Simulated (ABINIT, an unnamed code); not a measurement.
Two runs on CdWO4 (P2/c).

```
Cd W O
1.0
     5.04000    0.00000    0.00000
     0.00000    5.87010    0.00000
    -0.13096    0.00000    5.08241
Cd W O
2 2 8
Cartesian
  2.4873 4.0932 1.2706
  2.4218 1.7769 3.8118
  -0.0327 1.0481 1.2706
  -0.0982 4.8220 3.8118
  0.8926 0.5606 4.8303
  3.9510 0.5606 2.7933
  4.0164 5.3095 0.2521
  0.9581 5.3095 2.2891
  1.1694 2.1737 1.9511
  3.8051 2.1737 0.5901
  3.7396 3.6964 3.1313
  1.1039 3.6964 4.4923
```

The cell and positions come from the Crystallography Open Database and are kept as given unless a step says otherwise. Spin-orbit coupling is left out unless a run names it.

The first (ABINIT, G0W0 on LDA, norm-conserving files, 2×2×2 mesh, 197 bands, screening to 114.3 eV, Godby-Needs plasmon pole) moved the gap on the mesh from 3.00 eV to 4.83 eV.

Question: What gap does the second give (unnamed code, G0W0 on LDA, norm-conserving files, 2×2×2 mesh, 197 bands, screening to 114.29 eV, Godby-Needs plasmon pole)?

4.88 eV, that is +0.05 eV from the first. The unnamed code solves the quasiparticle equation, where the first program linearises it; linearised, the unnamed code gives 4.891 eV. The starting gaps are 2.998 eV and 2.997 eV, so the corrections differ by +0.055 eV. No run here separates the causes.

In the G0W0 run levels were corrected at 2 k points alone, so a gap called «on the mesh» is the least over those, and an edge elsewhere would be missed.

The 2×2×2 mesh is coarse for this cell (its supercell is 10 Å along the shortest edge). The RPA ε∞ on it, from the LDA start, is 4.69, 5.00 and 5.18; such meshes misread the long-range screening, most where the gap is narrow.

Measured cost of this study's runs, whether or not they are used above (LDA, CdWO4, 12 atoms), on shared hosts:

| program | run | k-mesh | cutoff | bands | empty bands | screening cutoff | frequencies | hardware | wall time |
| --- | --- | --- | --- | --- | --- | --- | --- | --- | --- |
| unnamed code | G0W0 | 2×2×2 | 1278.9 eV | – | 139 | 114.3 eV | plasmon pole | 16 threads of Intel Xeon 6975P-C (Granite Rapids) | 12 s |

Each time is that of one step. Some steps read the files of earlier runs, which need not all be listed here.

[Paths, hosts, dates, memory and timing lines, banners, echoed tables and standing remarks are left out of the program output.]

[Logs are printed without paths, hosts, clocks, repeated set-up lines and the standing remarks that a program may print on its own settings, such as how far it seeks lower states.]

[Runs of the session that timed out or met a known fault of the program may be left out.]

[Hosts, paths, dates, database ids (printed as entryN), source tags and the programs' standing remarks are cut or masked in the printed files.]

[G0W0 gaps are taken among the corrected bands and points alone; a level outside them can change the order at an edge.]

[Where the unnamed code stands beside ABINIT at settings called matched, ABINIT's density can come from a denser mesh and the files from another edition; pairs whose starting gaps differed by over 0.03 eV were left out, so agreement reads better than it is.]
